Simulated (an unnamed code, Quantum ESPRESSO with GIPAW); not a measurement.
**RbCaH3: NMR parameters from first principles**

Aim: the magnetic shielding tensor of every site in RbCaH3 and the field gradients at its nuclei.

Program: Quantum ESPRESSO with GIPAW 8.0dev (patched build). Level of theory: DFT, PBE, plane-wave PAW (pslibrary 1.0.0 recipes), scalar-relativistic, GIPAW; a patched development version of the program. Results are calculated unless marked as measured.

**1. Starting point**

The structure is cubic, space group Pm-3m (No. 221). Conventional cell: a = 4.547 Å, b = 4.547 Å, c = 4.547 Å, α = 90.00°, β = 90.00°, γ = 90.00°. Nearest to Rb lie 12 H at 3.22 Å. Nearest to Ca lie 6 H at 2.27 Å. Nearest to H lie 2 Ca at 2.27 Å and 4 Rb at 3.22 Å and 8 H at 3.22 Å. Farther neighbours are not listed.

Structure file:

```cif
data_structure
_symmetry_space_group_name_H-M 'P 1'
_symmetry_Int_Tables_number 1
_cell_length_a 4.5470
_cell_length_b 4.5470
_cell_length_c 4.5470
_cell_angle_alpha 90.000
_cell_angle_beta 90.000
_cell_angle_gamma 90.000
_cell_volume 94.01
loop_
_atom_site_label
_atom_site_type_symbol
_atom_site_fract_x
_atom_site_fract_y
_atom_site_fract_z
_atom_site_occupancy
Rb1 Rb 0.00000 0.00000 0.00000 1
Ca2 Ca 0.50000 0.50000 0.50000 1
H3 H 0.50000 0.50000 0.00000 1
H4 H 0.50000 0.00000 0.50000 1
H5 H 0.00000 0.50000 0.50000 1
```

The cell is an entry of the Crystallography Open Database; it need not be the form that is stable at ambient conditions.

A relaxation of the atoms beforehand (Quantum ESPRESSO with GIPAW) moved none by more than 0.003 Å.

**2. Self-consistent run**

The shielding is a linear response of the occupied states, which this run provides. It is converged far beyond what an energy needs, since the response uses the wavefunctions themselves. No empty states are asked for: the response is solved without them. The D3 switch adds an energy alone and leaves the states untouched. The mesh has a spacing of 0.28 Å⁻¹ at most. The PAW files were made with ld1.x from the pslibrary 1.0.0 recipes, with GIPAW reconstruction switched on.

scf.in

```
&control
  calculation = 'scf'
  prefix = 'x'
  outdir = './tmp/'
  pseudo_dir = './'
/
&system
  ibrav = 0
  nat = 5
  ntyp = 3
  ecutwfc = 55
  ecutrho = 330
  nbnd = 11
  vdw_corr = 'grimme-d3'
  dftd3_version = 4
/
&electrons
  conv_thr = 1.0d-10
  mixing_beta = 0.7
  electron_maxstep = 100
/
ATOMIC_SPECIES
  Rb 85.468 Rb.pbe-spn-kjpaw_psl.1.0.0-gipaw.UPF
  Ca 40.078 Ca.pbe-spn-kjpaw_psl.1.0.0-gipaw.UPF
  H 1.008 H.pbe-kjpaw_psl.1.0.0-gipaw.UPF
CELL_PARAMETERS angstrom
  4.54700000 0.00000000 0.00000000
  0.00000000 4.54700000 0.00000000
  0.00000000 0.00000000 4.54700000
ATOMIC_POSITIONS crystal
  Rb 0.00000000 0.00000000 0.00000000
  Ca 0.50000000 0.50000000 0.50000000
  H 0.50000000 0.50000000 0.00000000
  H 0.50000000 0.00000000 0.50000000
  H 0.00000000 0.50000000 0.50000000
K_POINTS automatic
  5 5 5 0 0 0
```

Run with:

```console
$ mpirun -np 2 pw.x -nk 2 -in scf.in > scf.out
```

What it wrote:

```text
using ibrav=0 with symmetry is DISCOURAGED, use correct ibrav instead

     bravais-lattice index     =            0
     lattice parameter (alat)  =       8.5926  a.u.
     unit-cell volume          =     634.4121 (a.u.)^3
     number of atoms/cell      =            5
     number of atomic types    =            3
     number of electrons       =        22.00
     number of Kohn-Sham states=           11
     kinetic-energy cutoff     =      55.0000  Ry
     charge density cutoff     =     330.0000  Ry
     scf convergence threshold =      1.0E-10
     mixing beta               =       0.7000
     number of iterations used =            8  plain     mixing
     Exchange-correlation= SLA-PW-PBX-PBC
                           (   1   4   3   4   0   0   0)
[...]
Rb                9.00    85.46800     Rb( 1.00)
     Ca               10.00    40.07800     Ca( 1.00)
     H                 1.00     1.00800     H ( 1.00)

     48 Sym. Ops., with inversion, found
[...]
DFT-D3 Dispersion Correction (3-body terms):
       Reference C6 values for interpolation:

         atom   Coordination number   C6
         H          0.912             6.05
         H          0.000            15.18
         Ca         0.000          4705.37
         Ca         0.983          3050.38
         Ca         1.935           686.67
         Rb         0.000         12277.55
         Rb         0.974           952.52

       Values used:

         atom   Coordination number  R0_AB[au]  C6      C8
         Rb        15.521            4.363    952.52 260868.18
         Ca        13.462            3.877    686.67 103151.01
         H          2.464            2.062      6.05     73.18
         H          2.464            2.062      6.05     73.18
         H          2.464            2.062      6.05     73.18

         Molecular C6 ( Ry / a.u.^6 ) =      4090.79

     number of k points=    10
[...]
Dense  grid:    64229 G-vectors     FFT dimensions: (  50,  50,  50)

     Smooth grid:    35033 G-vectors     FFT dimensions: (  45,  45,  45)

     Check: negative core charge=   -0.000001

     Initial potential from superposition of free atoms

     starting charge      21.9723, renormalised to      22.0000
     Starting wfcs are   19 randomized atomic wfcs

     Self-consistent Calculation

     iteration #  1     ecut=    55.00 Ry     beta= 0.70
     Davidson diagonalization with overlap
     ethr =  1.00E-02,  avg # of iterations =  1.7

     total energy              =    -377.00533720 Ry
     estimated scf accuracy    <       0.34634922 Ry

     iteration #  2     ecut=    55.00 Ry     beta= 0.70
     Davidson diagonalization with overlap
     ethr =  1.57E-03,  avg # of iterations =  4.7

     total energy              =    -377.10893679 Ry
     estimated scf accuracy    <       0.01047134 Ry

     iteration #  3     ecut=    55.00 Ry     beta= 0.70
     Davidson diagonalization with overlap
     ethr =  4.76E-05,  avg # of iterations =  5.7

     total energy              =    -377.11802422 Ry
     estimated scf accuracy    <       0.00157141 Ry

[...]
total energy              =    -377.11875972 Ry
[...]
iteration # 18     ecut=    55.00 Ry     beta= 0.70
     Davidson diagonalization with overlap
     ethr =  9.20E-12,  avg # of iterations =  2.0

     total energy              =    -377.11875972 Ry
     estimated scf accuracy    <          4.6E-09 Ry

     iteration # 19     ecut=    55.00 Ry     beta= 0.70
     Davidson diagonalization with overlap
     ethr =  9.20E-12,  avg # of iterations =  4.9

     End of self-consistent calculation
     [one-electron energies left out]

!    total energy              =    -377.11875972 Ry
     total all-electron energy =     -7326.933401 Ry
     estimated scf accuracy    <          1.4E-11 Ry

     The total energy is the sum of the following terms:
     one-electron contribution =     -49.20581112 Ry
     hartree contribution      =      30.05039573 Ry
     xc contribution           =     -33.58828854 Ry
     ewald contribution        =     -82.29403220 Ry
     DFT-D3 Dispersion         =      -0.04406298 Ry
     one-center paw contrib.   =    -242.03696062 Ry

     convergence has been achieved in  19 iterations
[...]
JOB DONE.
```

It converged in 19 cycles to an estimated accuracy of 1e-11 Ry, on 10 irreducible k-points.

**3. Shieldings**

A uniform field breaks periodicity, so gipaw.x applies it as a wave of small q and takes the limit. It solves for the first-order states, builds the induced current and gets the field at each nucleus by Biot–Savart; the PAW spheres add what the smooth waves miss near the nuclei. pawproj makes the reconstruction use the PAW data sets' own projectors.

nmr.in

```
&inputgipaw
  job = 'nmr'
  prefix = 'x'
  tmp_dir = './tmp/'
  restart_mode = 'from_scratch'
  verbosity = 'low'
  q_gipaw = 0.01
  spline_ps = .true.
  conv_threshold = 1.0d-14
  use_nmr_macroscopic_shape = .true.
  pawproj(1) = .true.
  pawproj(2) = .true.
  pawproj(3) = .true.
/
```

Run with:

```console
$ mpirun -np 2 gipaw.x -nk 2 -in nmr.in > nmr.out
```

What it wrote:

```text
[banner, memory and clock lines left out]
[a note of our patched build left out]

     Parallelizing q-star over 1 images

     IMPORTANT: XC functional enforced from input :
     Exchange-correlation= PBE
                           (   1   4   3   4   0   0   0)
     Any further DFT definition will be discarded
     Please, verify this is what you really want

     Check: negative core charge=   -0.000001
[...]
projs nearly linearly dependent: l=0  n1,n2= 1, 2  s=  0.99581283
[...]
projs nearly linearly dependent: l=0  n1,n2= 1, 2  s=  0.99170024
[...]
projs nearly linearly dependent: l=0  n1,n2= 1, 2  s=  0.99968852
[...]
alpha_pv=     76.9767 eV

     spline_ps is .false., expect some extrapolation errors

     q-space interpolation up to    66.00 Rydberg

     GIPAW job: nmr
     NMR macroscopic correction: yes
             0.6667          0.0000          0.0000
             0.0000          0.6667          0.0000
             0.0000          0.0000          0.6667
[...]
Computing the magnetic susceptibility     isolve=0    ethr=  0.1000E-13
     Starting from scratch
     k-point #    1 of     5      pool #  1
[...]
End of magnetic susceptibility calculation

     f-sum rule (1st term):
           -23.6079          0.0000          0.0000
             0.0000        -23.6079          0.0000
             0.0000          0.0000        -23.6079

     f-sum rule (2nd term):
            -0.3227          0.0000          0.0000
             0.0000         -0.3227          0.0000
             0.0000          0.0000         -0.3227

     f-sum rule (should be   -23.9317):
           -23.9306          0.0000          0.0000
             0.0000        -23.9306          0.0000
             0.0000          0.0000        -23.9306

[... susceptibilities left out ...]
     Contributions to the NMR chemical shifts: -------------------------------

     Macroscopic shape contribution in ppm:                    4.38
             4.3792         -0.0000         -0.0000
            -0.0000          4.3792         -0.0000
            -0.0000         -0.0000          4.3792

     Core contribution in ppm:

     Atom  1  Rb  pos: (  0.000000  0.000000  0.000000)  core sigma:        3328.08
     Atom  2  Ca  pos: (  0.500000  0.500000  0.500000)  core sigma:        1265.05
     Atom  3  H   pos: (  0.500000  0.500000  0.000000)  core sigma:           0.00
     Atom  4  H   pos: (  0.500000  0.000000  0.500000)  core sigma:           0.00
     Atom  5  H   pos: (  0.000000  0.500000  0.500000)  core sigma:           0.00

     Bare contribution in ppm:

     Atom  1  Rb  pos: (  0.000000  0.000000  0.000000)  bare sigma:         111.52
[...]
Atom  2  Ca  pos: (  0.500000  0.500000  0.500000)  bare sigma:          69.33
[...]
Atom  3  H   pos: (  0.500000  0.500000  0.000000)  bare sigma:          20.49
[...]
Atom  4  H   pos: (  0.500000  0.000000  0.500000)  bare sigma:          20.49
[...]
Atom  5  H   pos: (  0.000000  0.500000  0.500000)  bare sigma:          20.49
[...]
Diamagnetic contribution in ppm:

     Atom  1  Rb  pos: (  0.000000  0.000000  0.000000)  dia sigma:         -15.97
[...]
Atom  2  Ca  pos: (  0.500000  0.500000  0.500000)  dia sigma:          -4.27
[...]
Atom  3  H   pos: (  0.500000  0.500000  0.000000)  dia sigma:           0.96
[...]
Atom  4  H   pos: (  0.500000  0.000000  0.500000)  dia sigma:           0.96
[...]
Atom  5  H   pos: (  0.000000  0.500000  0.500000)  dia sigma:           0.96
[...]
Paramagnetic contribution in ppm:

     Atom  1  Rb  pos: (  0.000000  0.000000  0.000000)  para sigma:       -1036.84
[...]
Atom  2  Ca  pos: (  0.500000  0.500000  0.500000)  para sigma:        -648.92
[...]
Atom  3  H   pos: (  0.500000  0.500000  0.000000)  para sigma:           0.00
[...]
Atom  4  H   pos: (  0.500000  0.000000  0.500000)  para sigma:           0.00
[...]
Atom  5  H   pos: (  0.000000  0.500000  0.500000)  para sigma:           0.00
[...]
Paramagnetic US occ-occ contribution in ppm:

     Atom  1  Rb  pos: (  0.000000  0.000000  0.000000)  para_oo sigma:          -0.09
[...]
Atom  2  Ca  pos: (  0.500000  0.500000  0.500000)  para_oo sigma:           0.02
[...]
Atom  3  H   pos: (  0.500000  0.500000  0.000000)  para_oo sigma:           0.00
[...]
Atom  4  H   pos: (  0.500000  0.000000  0.500000)  para_oo sigma:           0.00
[...]
Atom  5  H   pos: (  0.000000  0.500000  0.500000)  para_oo sigma:           0.00
[...]
Paramagnetic US L_R Q_R contribution in ppm:

     Atom  1  Rb  pos: (  0.000000  0.000000  0.000000)  para_lq sigma:         730.38
[...]
Atom  2  Ca  pos: (  0.500000  0.500000  0.500000)  para_lq sigma:         273.73
[...]
Atom  3  H   pos: (  0.500000  0.500000  0.000000)  para_lq sigma:           0.00
[...]
Atom  4  H   pos: (  0.500000  0.000000  0.500000)  para_lq sigma:           0.00
[...]
Atom  5  H   pos: (  0.000000  0.500000  0.500000)  para_lq sigma:           0.00
[...]
Total NMR chemical shifts in ppm: ---------------------------------------
     (adopting the Simpson convention for anisotropy and asymmetry)-----------

     Atom  1  Rb  pos: (  0.000000  0.000000  0.000000)  Total sigma:        3121.45
          3121.4490         -0.0000         -0.0000
             0.0000       3121.4490          0.0000
            -0.0000          0.0000       3121.4490

     Rb      1    anisotropy:      0.00    eta:    0.0000
[...]
Atom  2  Ca  pos: (  0.500000  0.500000  0.500000)  Total sigma:         959.34
           959.3381         -0.0000          0.0000
             0.0000        959.3381          0.0000
             0.0000          0.0000        959.3381

     Ca      2    anisotropy:     -0.00    eta:    0.0000
[...]
Atom  3  H   pos: (  0.500000  0.500000  0.000000)  Total sigma:          25.83
            26.0703          0.0000         -0.0000
             0.0000         26.0703         -0.0000
            -0.0000         -0.0000         25.3633

     H       3    anisotropy:     -0.71    eta:    0.0000
[...]
Atom  4  H   pos: (  0.500000  0.000000  0.500000)  Total sigma:          25.83
[... its tensor is left out ...]
     Atom  5  H   pos: (  0.000000  0.500000  0.500000)  Total sigma:          25.83
[... its tensor is left out ...]
```

The f-sum rule is met to 0.0011 of 23.9 (0.005 %). Converged shieldings require that this miss be small, but a small miss does not prove them.

From the symmetric part of each tensor, with principal values σ11 ≤ σ22 ≤ σ33: σ_iso is their mean, the span is σ33 − σ11 and the skew 3(σ_iso − σ22)/span. (gipaw.x prints an anisotropy in another convention.)

| site | atom no. | atoms in cell | σ_iso (ppm) | span (ppm) | skew |
| --- | --- | --- | --- | --- | --- |
| Rb | 1 | 1 | 3117 | 0 | - |
| Ca | 2 | 1 | 955 | 0 | - |
| H | 3 | 3 | 21.46 | 0.71 | -1.00 |

The printed totals hold a macroscopic shape term of 4.4 ppm, which is taken off the shieldings here and below (some reference lines add a sphere's term back, as they say). It is the term of a spherical sample, from the valence susceptibility, a rough estimate, since the susceptibility converges slowly and lacks part of the PAW terms. Differences within the crystal don't depend on it, but shieldings of different compounds can't be compared to better than a few ppm without it.

Rb and Ca sit on cubic site symmetry, where the tensor must be isotropic. An axis of order three or more runs through H, so two principal values coincide and the skew is ±1.

How the isotropic values are made up (ppm). The core part is that of the free atom's core; bare is the current of the smooth valence states; the last two are what the PAW spheres add to the diamagnetic and the paramagnetic current:

| site | core | bare | reconstruction, dia | reconstruction, para |
| --- | --- | --- | --- | --- |
| Rb | 3328.1 | 111.5 | -16.0 | -306.6 |
| Ca | 1265.0 | 69.3 | -4.3 | -375.2 |
| H | 0.0 | 20.5 | 1.0 | 0.0 |

**4. Quadrupolar couplings**

2H has a quadrupole moment, which couples to the field gradient and broadens the lines. The gradient is a property of the ground-state density and needs no response; it is taken from a second code that counts the whole PAW charge. C_Q = eQV_zz/h, with Q = 0.00285783 barn for 2H.

This step: DFT, PBE, plane-wave PAW, default files (PAW set soft_2), scalar-relativistic, field gradients (unnamed code), on the same atoms.

input.yaml

```yaml
crystal:
  lattice:
    - [4.547, 0.0, 0.0]
    - [0.0, 4.547, 0.0]
    - [0.0, 0.0, 4.547]
  atoms:
    - { symbol: Rb, position: [0.0, 0.0, 0.0] }
    - { symbol: Ca, position: [0.5, 0.5, 0.5] }
    - { symbol: H, position: [0.5, 0.5, 0.0] }
    - { symbol: H, position: [0.5, 0.0, 0.5] }
    - { symbol: H, position: [0.0, 0.5, 0.5] }
kpoints:
  mp_grid: { grid: [5, 5, 5] }
scf:
  occupations: { method: fixed }
hamiltonian:
  xc: pbe
output:
  forces: false
  stress: false
  efg:
    quadrupole_moments_barn: { Rb: 0.1335, Ca: -0.0408, H: 0.00285783 }
```

Run with:

```console
$ dft run input.yaml --threads 2 --pin off --max-ram 4096MiB --backend cpu --events-out ev --progress --plain --runs-dir out
```

What it wrote:

```text
[... set-up, SCF cycles and energies left out ...]
--- PAW observables at the nuclei: V_zz in 10²¹ V/m², potentials from the cell's mean, atoms counted from 1 ---
  atom   1  Rb V_zz =    +0.000000   η = 0.0000   by run symmetry: forbidden   C_q = +0.0000 MHz
  atom   2  Ca V_zz =    +0.000000   η = 0.0000   by run symmetry: forbidden   C_q = -0.0000 MHz
  atom   3  H  V_zz =    +0.394421   η = 0.0000   by run symmetry: allowed   C_q = +0.0273 MHz
  atom   4  H  V_zz =    +0.394421   η = 0.0000   by run symmetry: allowed   C_q = +0.0273 MHz
  atom   5  H  V_zz =    +0.394421   η = 0.0000   by run symmetry: allowed   C_q = +0.0273 MHz
[the lines on potentials at the nuclei are left out]
```

Wall time 2.1 s (2 threads); peak memory 0.32 GiB.

gipaw.x (job efg) gives them too; on PAW files it lacks the augmentation charge of neighbouring atoms. V_zz in 10²¹ V/m²:

| site | unnamed code | gipaw.x | η_Q, first | η_Q, second |
| --- | --- | --- | --- | --- |
| H | 0.394 | 0.194 | 0.00 | 0.00 |

Among gradients over 0.05 the ratio is farthest from one on H, by 51 %; the first column is used below.

**5. NMR parameters by site**

Covalently bonded atoms count as neighbours within 1.18 times the sum of their radii. Otherwise a cation's neighbours lie within 1.2 times its shortest bond (1.3 for large cations, each anion's radius taken off where they differ), and an anion's are the cations that count it.

| site | atom no. | atoms in cell | surroundings | bonds (Å) | σ_iso (ppm) | C_Q (MHz) | η_Q |
| --- | --- | --- | --- | --- | --- | --- | --- |
| Rb | 1 | 1 | RbH12 | 3.215 | 3117 | 0.00 | 0.00 |
| Ca | 2 | 1 | CaH6 | 2.273 | 955 | 0.00 | 0.00 |
| H | 3 | 3 | bound to Ca2Rb4 | 2.27 to 3.22 | 21.46 | 0.027 | 0.00 |

**6. Other settings and structures**

Each row names what was changed: another functional shows how far the paramagnetic term hangs on the exchange-correlation form; another cell volume at fixed fractional coordinates shows the pull of bond length.

Changes of σ_iso (ppm) against the run above (PBE, cutoffs 55 and 330 Ry, mesh 5×5×5).

| run | f-sum miss | Rb | Ca | H |
| --- | --- | --- | --- | --- |
| revPBE | 9.0e-4 | +16.9 | +15.6 | +0.30 |
| PBEsol | 0.0011 | -22.0 | -20.5 | -0.55 |
| volume × 1.040 | 1.0e-3 | +17.2 | +11.2 | +0.03 |

The largest move is -22.0 ppm, on Rb, from PBEsol.

**7. What goes wrong with a poor setting**

For contrast, the same job on a spoilt input.

Edit scf.in of step 2 so:

```diff
@@ -29,3 +29,3 @@
   0.00000000 0.00000000 4.54700000
-ATOMIC_POSITIONS crystal
+ATOMIC_POSITIONS cristal
   Rb 0.00000000 0.00000000 0.00000000
```

Run with:

```console
$ mpirun -np 2 pw.x -nk 2 -in scf.in > scf.out
```

What it wrote:

```text
Error in routine read_cards:
     unknown option for ATOMIC_POSITION: ATOMIC_POSITIONS CRISTAL

     stopping ...
```

The program stopped with an error: Error in routine read_cards: unknown option for ATOMIC_POSITION: ATOMIC_POSITIONS CRISTAL. The fault: a misspelt option of a card. 

**8. Summary of results**

| Quantity | Value |
| --- | --- |
| 1H shielding without shape term | 21.46 ppm |
| 2H size of C_Q | 0.027 MHz |
| 43Ca shielding without shape term | 955 ppm |
| 87Rb shielding without shape term | 3117 ppm |

**Reading.** 1H has one site (bound to Ca2Rb4), with isotropic shielding 21.46 ppm (shape term left out). A shift needs a reference, δ = σ_ref − σ, fixed on measured compounds; for 1H of this kind at this level too few were at hand, or they scattered too widely about a line, so none is given. A finer mesh and a higher cutoff were not carried through on these files. The largest change with the functional is 22.0 ppm in absolute shielding; part of that drops out once each functional has its own reference line. The scalar-relativistic files are used with non-relativistic response operators, which weighs most on the heavy atoms' own shieldings. Hydrogen's values are less sure: the bulk susceptibility matters on its narrow scale, and it is treated as a fixed classical nucleus at 0 K. This build of gipaw.x prints that it is not audited and that its numbers are no references by themselves. It also reports spline_ps as false although the input sets it; why was not traced. Without spin-orbit coupling, gradients at and beside the heavy atoms are unsure.

[Banner, clock, file and message-heading lines were taken out of the pw.x and gipaw.x logs.]

[Logs are printed without paths, hosts, clocks, repeated set-up lines and the standing remarks that a program may print on its own settings, such as how far it seeks lower states.]

[Hosts, paths, dates, database ids (printed as entryN), source tags and the programs' standing remarks are cut or masked in the printed files.]

[Where no reference line passes its bar on scatter, no shift is given, so a measured shift of this compound may stand uncompared.]
